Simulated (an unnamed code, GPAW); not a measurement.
## Dielectric function and optical constants of RbS3I (model structure)

Aim: the dielectric function of RbS3I (model structure), and the optical constants that follow from it. The structure is a model built here, which may or may not match a known phase. It was built so: All K replaced by Rb and O replaced by S in the R3m structure of KIO3. The cell is first relaxed with the unnamed code.

Method: DFT, PBE, plane-wave PAW (GPAW data sets), scalar-relativistic, RPA, optical limit, in GPAW 26.7.0.

## (1) The structure

Symmetry: R3m, No. 160, trigonal system. Conventional cell: a = 7.755 Å, b = 7.755 Å, c = 9.694 Å, α = 90.00°, β = 90.00°, γ = 120.00°. Nearest to I lie 3 S at 2.19 Å and 7 Rb at 4.73 to 4.79 Å. Rb has 12 S at 3.69 to 4.25 Å and 7 I at 4.73 to 4.79 Å nearest. Nearest to S lie 1 I at 2.19 Å and 4 Rb at 3.69 to 4.25 Å. All K replaced by Rb and O replaced by S in the R3m structure of KIO3. Farther neighbours and most contacts between anions are not listed.

## (2) Relaxation

The structure was built or cut out here, so it is relaxed before any spectrum is computed.

This step: DFT, PBE, plane-wave PAW, default files, scalar-relativistic, relaxation (unnamed code).

Contents of input.yaml:

```yaml
crystal:
  lattice:
    - [3.8777219995, 2.2388038403, 3.23131267]
    - [-3.8777219995, 2.2388038403, 3.23131267]
    - [0.0, -4.4776076805, 3.23131267]
  atoms:
    - { symbol: I, position: [0.5, 0.5, 0.5] }
    - { symbol: Rb, position: [0.0093, 0.0093, 0.0093] }
    - { symbol: S, position: [0.1072, 0.5442, 0.5442] }
    - { symbol: S, position: [0.5442, 0.5442, 0.1072] }
    - { symbol: S, position: [0.5442, 0.1072, 0.5442] }
kpoints:
  mp_grid: { grid: [4, 4, 4] }
scf:
  occupations: { method: fermi_dirac, width: 0.05 }
hamiltonian:
  xc: pbe
output:
  forces: true
  stress: true
relax:
  f_tol: 0.02
  max_steps: 50
  cell: {}
```

Command:

```
dft run input.yaml --threads 1 --pin off --max-ram 4096MiB --backend cpu --events-out ev --progress --plain --runs-dir out
```

Numbers of over 12 decimals in the logs are rounded to 6 here.

The program printed:

```text
Engine: dft, aarch64-unknown-linux-gnu
Pseudopotentials: kind: paw
Pseudopotential: I, paw, valence charge 17, recommended cutoff 420 eV (normal), I.paw
Pseudopotential: Rb, paw, valence charge 9, recommended cutoff 420 eV (normal), Rb.paw
Pseudopotential: S, paw, valence charge 6, recommended cutoff 420 eV (normal), S.paw
Functional definition: PBE
  parameter kappa = 0.804
  parameter beta = 0.066725
  exchange = pbe_x(kappa = kappa, mu = beta*pi^2/3)
  correlation = pbe_c(beta = beta)
Crystal: 5 atoms, lattice volume = 168.315 Å³
Basis set: ecut = 420 eV, 3281 PW (Γ), exchange–correlation on 80×80×80 points (8 copies of the dense FFT grid, shifted against one another)
Bands: 27, of which v1, the nominal top of the filled ones, is band 22 counted from 1 (21 counted from 0)
Symmetry: 6 space group operations
Space group: R3m (ITA 160), of the structure as read, at distance tolerance 5.5e-5 Å
k-points: 13 of 64 (time reversal used)
Non-local potential: I, projectors of the file, l = 0: 2, l = 1: 2, l = 2: 2, l = 3: 2
Non-local potential: Rb, projectors of the file, l = 0: 3, l = 1: 2, l = 2: 2
Non-local potential: S, projectors of the file, l = 0: 2, l = 1: 2, l = 2: 2
PAW form: soft (Blöchl's): semilocal exchange-correlation on the pseudo side does not see the compensation charge
PAW one-centre angular grid: I, 590 points (default); XC on 64 Gauss nodes
PAW one-centre angular grid: Rb, 110 points (default); XC on 64 Gauss nodes
PAW one-centre angular grid: S, 110 points (default); XC on 64 Gauss nodes
Initial density: superposition of atomic densities (neutral atoms: chi_scale 0, normalization atom), corrected by the library's trained network
Initial wavefunctions: pseudopotential atomic-orbital guess
Functional: x = pbe(κ = 0.804, μ = 0.219515), c = pbe(β = 0.066725)
SCF iter   1: F=—  HF=-13485.536876 eV  |F-HF|=—  |Δ(HF+E_count)|=         —  Δρ=2.22e-3  dr2=1.24e-2  ethr=1.77e-3  ⟨swp⟩=9.0  Hψ=2235  notcnv=0
preconditioner: auto → Resta (q_TF=auto, 2.182 Å⁻¹)  ε∞=3.6  [insulator: Δε(μ)=1.555 eV  Ē_g=9.809 eV  σ=0.050 eV  W_gap=1.00  n_scr=26 (ndim 8)  ℏωp=15.7 eV  f_vac=0.072  D(μ)=0.00/eV (n_scr^D=0)  ε∞_Penn≈3.6]
SCF iter   2: F=—  HF=-13485.532592 eV  |F-HF|=—  |Δ(HF+E_count)|=   4.28e-3  Δρ=1.17e-3  dr2=2.65e-3  ethr=2.81e-5  ⟨swp⟩=2.1  Hψ=798  notcnv=0  defer=6
SCF iter   3: F=—  HF=-13485.532538 eV  |F-HF|=—  |Δ(HF+E_count)|=   5.35e-5  Δρ=2.79e-4  dr2=2.60e-4  ethr=6.03e-6  ⟨swp⟩=3.0  Hψ=690  notcnv=0  defer=6
SCF iter   4: F=—  HF=-13485.532568 eV  |F-HF|=—  |Δ(HF+E_count)|=   2.96e-5  Δρ=9.47e-5  dr2=2.86e-5  ethr=5.92e-7  ⟨swp⟩=2.0  Hψ=459  notcnv=0  defer=6
SCF iter   5: F=—  HF=-13485.532637 eV  |F-HF|=—  |Δ(HF+E_count)|=   6.91e-5  Δρ=3.41e-5  dr2=3.68e-6  ethr=6.49e-8  ⟨swp⟩=2.2  Hψ=502  notcnv=0  defer=6
SCF iter   6: F=—  HF=-13485.532637 eV  |F-HF|=—  |Δ(HF+E_count)|=   3.61e-7  Δρ=9.79e-6  dr2=2.20e-7  ethr=8.36e-9  ⟨swp⟩=2.0  Hψ=631  notcnv=0  defer=6
SCF iter   7: F=-13485.532637 eV  HF=-13485.532637 eV  |F-HF|=1.27e-8  |Δ(HF+E_count)|=   1.19e-7  Δρ=2.48e-6  dr2=1.15e-8  ethr=2.27e-10  ⟨swp⟩=5.0  Hψ=1336  notcnv=0
SCF 1 converged in 7 iterations: F = -13485.532637 eV  dr2 = 1.15e-8
  greatest PAW one-centre occupation: 0.999 electrons in one spin orbital (limit 2), on the I atom at site 0 (counted from 0), in its partial waves of l = 2
relax step   1: F+E_penalty+E_count = -13485.53263746 eV  Δ(F+E_penalty+E_count) = +0.000e0 eV  max|allowed force component| = 2.647e0 eV/Å  Δτ_max = 0.0000 Å  P = +5.630 GPa  Ω = 168.315 Å³  (7 SCF iters, dr2 threshold 1.00e-7 eV, accepted)
Crystal: 5 atoms, lattice volume = 172.335 Å³
Basis set: ecut = 420 eV, 3359 PW (Γ), exchange–correlation on 80×80×80 points (8 copies of the dense FFT grid, shifted against one another)
Initial density: handed on by an earlier stage of this run
Initial wavefunctions: those handed on with the density
iter 1 solved again at ethr=1.26e-3 eV; its pass at ethr=3.10e-3 eV (dr2=5.56e-1 eV) is discarded
SCF iter   1: F=—  HF=-13486.346038 eV  |F-HF|=—  |Δ(HF+E_count)|=         —  Δρ=1.63e-2  dr2=5.60e-1  ethr=1.26e-3  ⟨swp⟩=1.1  Hψ=2344  notcnv=0
preconditioner: auto → Resta (q_TF=auto, 2.173 Å⁻¹)  ε∞=3.6  [insulator: Δε(μ)=0.593 eV  Ē_g=9.876 eV  σ=0.050 eV  W_gap=0.99  n_scr=26 (ndim 8)  ℏωp=16.0 eV  f_vac=0.067  D(μ)=0.01/eV (n_scr^D=0)  ε∞_Penn≈3.6]
SCF iter   2: F=—  HF=-13486.190524 eV  |F-HF|=—  |Δ(HF+E_count)|=   1.56e-1  Δρ=7.27e-3  dr2=9.05e-2  ethr=1.26e-3  ⟨swp⟩=3.0  Hψ=524  notcnv=0
SCF iter   3: F=—  HF=-13486.169099 eV  |F-HF|=—  |Δ(HF+E_count)|=   2.14e-2  Δρ=1.47e-3  dr2=3.44e-3  ethr=2.06e-4  ⟨swp⟩=3.0  Hψ=708  notcnv=0
SCF iter   4: F=—  HF=-13486.169372 eV  |F-HF|=—  |Δ(HF+E_count)|=   2.73e-4  Δρ=3.41e-4  dr2=3.67e-4  ethr=7.83e-6  ⟨swp⟩=2.2  Hψ=521  notcnv=0
SCF iter   5: F=—  HF=-13486.169404 eV  |F-HF|=—  |Δ(HF+E_count)|=   3.16e-5  Δρ=1.26e-4  dr2=4.97e-5  ethr=8.34e-7  ⟨swp⟩=2.0  Hψ=636  notcnv=0
SCF iter   6: F=—  HF=-13486.169420 eV  |F-HF|=—  |Δ(HF+E_count)|=   1.64e-5  Δρ=4.56e-5  dr2=6.01e-6  ethr=1.13e-7  ⟨swp⟩=2.0  Hψ=636  notcnv=0
SCF iter   7: F=-13486.169423 eV  HF=-13486.169423 eV  |F-HF|=3.87e-7  |Δ(HF+E_count)|=   2.89e-6  Δρ=1.23e-5  dr2=3.32e-7  ethr=1.14e-9  ⟨swp⟩=4.0  Hψ=1640  notcnv=0
SCF 2 converged in 7 iterations: F = -13486.169423 eV  dr2 = 3.32e-7
relax step   2: F+E_penalty+E_count = -13486.16942344 eV  Δ(F+E_penalty+E_count) = -6.368e-1 eV  max|allowed force component| = 6.952e-2 eV/Å  Δτ_max = 0.1975 Å  P = -0.252 GPa  Ω = 172.335 Å³  energy of the carried Pulay correction = -1.571e-4 eV  (7 SCF iters, dr2 threshold 5.00e-7 eV, accepted)
Crystal: 5 atoms, lattice volume = 170.532 Å³
Basis set: ecut = 420 eV, 3353 PW (Γ), exchange–correlation on 80×80×80 points (8 copies of the dense FFT grid, shifted against one another)
iter 1 solved again at ethr=3.43e-5 eV; its pass at ethr=3.10e-3 eV (dr2=1.51e-2 eV) is discarded
SCF iter   1: F=—  HF=-13486.223108 eV  |F-HF|=—  |Δ(HF+E_count)|=         —  Δρ=2.55e-3  dr2=1.47e-2  ethr=3.43e-5  ⟨swp⟩=2.5  Hψ=2393  notcnv=0
preconditioner: auto → Resta (q_TF=auto, 2.177 Å⁻¹)  ε∞=3.6  [insulator: Δε(μ)=0.540 eV  Ē_g=9.925 eV  σ=0.050 eV  W_gap=0.99  n_scr=26 (ndim 8)  ℏωp=16.1 eV  f_vac=0.067  D(μ)=0.01/eV (n_scr^D=0)  ε∞_Penn≈3.6]
SCF iter   2: F=—  HF=-13486.219904 eV  |F-HF|=—  |Δ(HF+E_count)|=   3.20e-3  Δρ=1.11e-3  dr2=2.13e-3  ethr=3.34e-5  ⟨swp⟩=2.0  Hψ=426  notcnv=0
SCF iter   3: F=—  HF=-13486.219624 eV  |F-HF|=—  |Δ(HF+E_count)|=   2.81e-4  Δρ=3.70e-4  dr2=2.94e-4  ethr=4.83e-6  ⟨swp⟩=2.5  Hψ=621  notcnv=0
SCF iter   4: F=—  HF=-13486.219563 eV  |F-HF|=—  |Δ(HF+E_count)|=   6.03e-5  Δρ=7.95e-5  dr2=2.03e-5  ethr=6.69e-7  ⟨swp⟩=2.2  Hψ=577  notcnv=0
SCF iter   5: F=—  HF=-13486.219569 eV  |F-HF|=—  |Δ(HF+E_count)|=   5.45e-6  Δρ=2.88e-5  dr2=1.83e-6  ethr=4.61e-8  ⟨swp⟩=2.2  Hψ=618  notcnv=0
SCF iter   6: F=-13486.219570 eV  HF=-13486.219570 eV  |F-HF|=4.39e-8  |Δ(HF+E_count)|=   1.33e-6  Δρ=5.80e-6  dr2=7.25e-8  ethr=1.14e-9  ⟨swp⟩=5.2  Hψ=1345  notcnv=0
SCF 3 converged in 6 iterations: F = -13486.219570 eV  dr2 = 7.25e-8
relax step   3: F+E_penalty+E_count = -13486.21957017 eV  Δ(F+E_penalty+E_count) = -5.015e-2 eV  max|allowed force component| = 4.660e-2 eV/Å  Δτ_max = 0.0267 Å  P = -0.190 GPa  Ω = 170.532 Å³  energy of the carried Pulay correction = -8.709e-5 eV  (6 SCF iters, dr2 threshold 5.00e-7 eV, accepted)
[... from here on, the SCF cycles and remarks between the steps are left out ...]
relax step   4: F+E_penalty+E_count = -13486.30084144 eV  Δ(F+E_penalty+E_count) = -8.127e-2 eV  max|allowed force component| = 1.337e-1 eV/Å  Δτ_max = 0.0979 Å  P = +0.384 GPa  Ω = 164.352 Å³  energy of the carried Pulay correction = +1.586e-4 eV  (7 SCF iters, dr2 threshold 5.00e-7 eV, accepted)
relax step   5: F+E_penalty+E_count = -13486.31764191 eV  Δ(F+E_penalty+E_count) = -1.680e-2 eV  max|allowed force component| = 1.642e-1 eV/Å  Δτ_max = 0.0683 Å  P = +0.621 GPa  Ω = 163.314 Å³  energy of the carried Pulay correction = +2.007e-4 eV  (7 SCF iters, dr2 threshold 5.00e-7 eV, accepted)
relax step   6: F+E_penalty+E_count = -13486.32760484 eV  Δ(F+E_penalty+E_count) = -9.963e-3 eV  max|allowed force component| = 2.546e-2 eV/Å  Δτ_max = 0.0665 Å  P = +0.127 GPa  Ω = 167.225 Å³  energy of the carried Pulay correction = +4.325e-5 eV  (6 SCF iters, dr2 threshold 5.00e-7 eV, accepted)
relax step   7: F+E_penalty+E_count = -13486.32860978 eV  Δ(F+E_penalty+E_count) = -1.005e-3 eV  max|allowed force component| = 1.701e-2 eV/Å  Δτ_max = 0.0443 Å  P = +0.001 GPa  Ω = 168.938 Å³  energy of the carried Pulay correction = -2.459e-5 eV  (7 SCF iters, dr2 threshold 4.30e-8 eV, accepted)
relax step   8: F+E_penalty+E_count = -13486.33152663 eV  Δ(F+E_penalty+E_count) = -2.917e-3 eV  max|allowed force component| = 1.699e-2 eV/Å  Δτ_max = 0.0000 Å  P = +0.039 GPa  Ω = 168.938 Å³  stress off target by 1.41e-1 GPa  SCF on the basis re-selected at this cell (its energy is not comparable with the rows above)  (7 SCF iters)
relax step   9: F+E_penalty+E_count = -13486.33234487 eV  Δ(F+E_penalty+E_count) = -8.182e-4 eV  max|allowed force component| = 1.369e-2 eV/Å  Δτ_max = 0.0065 Å  P = -0.035 GPa  Ω = 170.777 Å³  energy of the carried Pulay correction = -6.735e-5 eV  (6 SCF iters, dr2 threshold 4.99e-8 eV, accepted)
relax step  10: F+E_penalty+E_count = -13486.33248713 eV  Δ(F+E_penalty+E_count) = -1.423e-4 eV  max|allowed force component| = 1.090e-2 eV/Å  Δτ_max = 0.0144 Å  P = -0.003 GPa  Ω = 171.203 Å³  energy of the carried Pulay correction = -8.195e-5 eV  (6 SCF iters, dr2 threshold 9.77e-9 eV, accepted)
iter 1 solved again at ethr=9.12e-7 eV; its pass at ethr=3.10e-3 eV (dr2=4.01e-4 eV) is discarded
SCF iter   1: F=—  HF=-13486.329535 eV  |F-HF|=—  |Δ(HF+E_count)|=         —  Δρ=1.79e-4  dr2=1.19e-6  ethr=9.12e-7  ⟨swp⟩=3.0  Hψ=2963  notcnv=0
eigensolver tolerance schedule: the retry pair's looser diagonalisation over-reported the residual by 334.90 of it (diagonalisation noise at 0.11 of the residual, at the tolerance the schedule requests for it); recorded, not acted on — ethr = c·dr2/N_el stays at c = 1.0e-1
preconditioner: auto → Resta (q_TF=auto, 2.175 Å⁻¹)  ε∞=3.7  [insulator: Δε(μ)=0.435 eV  Ē_g=9.843 eV  σ=0.050 eV  W_gap=0.97  n_scr=26 (ndim 8)  ℏωp=16.1 eV  f_vac=0.104  D(μ)=0.02/eV (n_scr^D=0)  ε∞_Penn≈3.7]
SCF iter   2: F=—  HF=-13486.331741 eV  |F-HF|=—  |Δ(HF+E_count)|=   2.21e-3  Δρ=9.02e-5  dr2=3.01e-7  ethr=2.71e-9  ⟨swp⟩=2.8  Hψ=729  notcnv=0
SCF iter   3: F=—  HF=-13486.332559 eV  |F-HF|=—  |Δ(HF+E_count)|=   8.18e-4  Δρ=5.60e-6  dr2=1.77e-8  ethr=6.84e-10  ⟨swp⟩=2.0  Hψ=573  notcnv=0
SCF iter   4: F=—  HF=-13486.332562 eV  |F-HF|=—  |Δ(HF+E_count)|=   2.83e-6  Δρ=9.07e-7  dr2=8.82e-10  ethr=4.02e-11  ⟨swp⟩=2.4  Hψ=566  notcnv=0
SCF iter   5: F=—  HF=-13486.332562 eV  |F-HF|=—  |Δ(HF+E_count)|=   5.44e-8  Δρ=2.43e-7  dr2=2.08e-10  ethr=2.00e-12  ⟨swp⟩=2.1  Hψ=557  notcnv=0
SCF iter   6: F=-13486.332562 eV  HF=-13486.332562 eV  |F-HF|=6.18e-11  |Δ(HF+E_count)|=  9.17e-10  Δρ=9.61e-8  dr2=2.83e-11  ethr=1.00e-12  ⟨swp⟩=5.0  Hψ=1422  notcnv=0
SCF 11 converged in 6 iterations: F = -13486.332562 eV  dr2 = 2.83e-11
relax step  11: F+E_penalty+E_count = -13486.33256181 eV  Δ(F+E_penalty+E_count) = -7.468e-5 eV  max|allowed force component| = 1.091e-2 eV/Å  Δτ_max = 0.0000 Å  P = -0.003 GPa  Ω = 171.203 Å³  stress off target by 1.08e-2 GPa  SCF on the basis re-selected at this cell (its energy is not comparable with the rows above)  (6 SCF iters)
basis re-selected at this cell: Δ(F+E_penalty+E_count) = -7.468e-5 eV, ΔP = -0.001 GPa vs the last step (what re-selecting the basis moved, of the pressure what is left beyond the Pulay correction that the steps carried, after the strain that the cell walked since its last selection, with what the two solves' SCF thresholds leave and, on support functions, any second-order correction that the steps lacked; it is no m [...]
SCF converged after 6 iterations
Free energy (F): -13486.332562 eV
Harris-Foulkes:  -13486.332562 eV  (|F-HF|=6.18e-11)
Internal energy: -13486.332256 eV  (E = F + TS)
E sigma→0 (E₀):  -13486.332409 eV
Entropy (-TS):   -0.000306 eV (-0.061 meV/atom)
Fermi energy:    3.443746 eV
--- Per-component energies (eV) ---
  E_band       = -582.665022
  E_kinetic    = 697.730040
  E_local      = -3671.428993  (includes V_loc(G=0)·N_el)
  E_nonlocal   = 167.485424
  E_hartree    = 1606.564468
  E_xc         = -547.855556
  E_vxc        = -524.721085  (∫ρ·V_xc dr)
  E_paw        = -9233.185616  (= ΣΔE_a)
  E_vpaw       = -464.859225  (= ΣTr[D̂ρ^β])
  E_aug_tail   = -0.000005  (compensation charges beyond the density's cutoff)
  E_ewald      = -2505.642018
  E_smearing   = -0.000306  (= −TS)
  E_closure    = -0.000000  (closes the sum)
  Σ components = -13486.332562   (vs F -13486.332562, Δ=0.00e0)
--- Forces (eV/Å), atoms counted from 1 ---
  atom   1  I     -0.00000000    -0.00000000    -0.01091026
  atom   2  Rb    -0.00000000     0.00000000     0.00049687
  atom   3  S     -0.00013377    -0.00007723     0.00347059
  atom   4  S      0.00000000     0.00015446     0.00347059
  atom   5  S      0.00013377    -0.00007723     0.00347059
  max |Σ_I F_I| component: 1.63e-6 eV/Å
--- Stress (GPa, compression-positive) ---
        0.000343       0.000000       0.000000
        0.000000       0.000343      -0.000000
        0.000000      -0.000000      -0.010775
  P = ⅓ Tr σ = -0.0034 GPa (-0.034 kbar)
--- Relaxed structure (9 steps of the walk, 9 accepted, 2 SCFs on fresh bases) ---
  F+E_penalty+E_count = -13486.33256181 eV   max|allowed force component| = 1.091e-2 eV/Å   (the final SCF, on the basis selected at the relaxed cell)
  cell:  # Å, volume = 171.2034 Å³
    - [3.620273, 2.090166, 3.770849]
    - [-3.620273, 2.090166, 3.770849]
    - [2.2002878725982963e-17, -4.180331, 3.770849]
  atoms:
    - { symbol: I, position: [0.482853, 0.482853, 0.482853] }
    - { symbol: Rb, position: [0.00356954, 0.00356954, 0.00356954] }
    - { symbol: S, position: [0.058938, 0.579770, 0.579770] }
    - { symbol: S, position: [0.579770, 0.579770, 0.058938] }
    - { symbol: S, position: [0.579770, 0.058938, 0.579770] }
```

Run time: 66 s. Hardware: 1 thread of Arm Neoverse V1, shared host; peak memory 0.37 GiB.

The steps of the relaxation:

```csv
step,energy less that of the first step (eV),largest force component (eV/Å),pressure (GPa),volume (Å³)
1,0.0000,2.6475,5.63,168.32
2,-0.6368,0.0695,-0.25,172.34
3,-0.6869,0.0466,-0.19,170.53
4,-0.7682,0.1337,0.38,164.35
5,-0.7850,0.1642,0.62,163.31
6,-0.7950,0.0255,0.13,167.22
7,-0.7960,0.0170,0.00,168.94
8*,-0.7989,0.0170,0.04,168.94
9,-0.7997,0.0137,-0.03,170.78
10,-0.7998,0.0109,0.00,171.20
11*,-0.7999,0.0109,0.00,171.20
```

Relaxation steps marked * repeat the geometry before them on a plane-wave basis chosen anew for their cell, so energy and pressure can jump there.

The run keeps the 6 symmetry operations that it works with, so distortions that break them were not tested.

```csv
cell as run,before,after,change
a (Å),5.522,5.630,+2.0 %
b (Å),5.522,5.630,+2.0 %
c (Å),5.522,5.630,+2.0 %
α (°),89.22,80.04,-10.3 %
β (°),89.22,80.04,-10.3 %
γ (°),89.22,80.04,-10.3 %
volume (Å³/atom),33.66,34.24,+1.7 %
```

The atoms that moved most (Å, as changes of fractional coordinates times the final cell):

```csv
atom,dx,dy,dz,length
S3,-0.303,-0.175,0.086,0.361
S5,0.303,-0.175,0.086,0.361
S4,0.000,0.350,0.086,0.361
I1,0.000,0.000,-0.194,0.194
Rb2,0.000,0.000,-0.065,0.065
```

Final coordinates:

```
I Rb S
1.0
     3.62027    2.09017    3.77085
    -3.62027    2.09017    3.77085
     0.00000   -4.18033    3.77085
I Rb S
1 1 3
Direct
  0.48285 0.48285 0.48285
  0.00357 0.00357 0.00357
  0.05894 0.57977 0.57977
  0.57977 0.57977 0.05894
  0.57977 0.05894 0.57977
```

The relaxation ends with a largest force component of 0.011 eV/Å and a pressure of 0.00 GPa.

[end of part 1 of 2]

[Machine, clock and banner lines and Python warnings are left out of the logs.]

[Logs are printed without paths, hosts, clocks, repeated set-up lines and the standing remarks that a program may print on its own settings, such as how far it seeks lower states.]

[Hosts, paths, dates, database ids (printed as entryN), source tags and the programs' standing remarks are cut or masked in the printed files.]
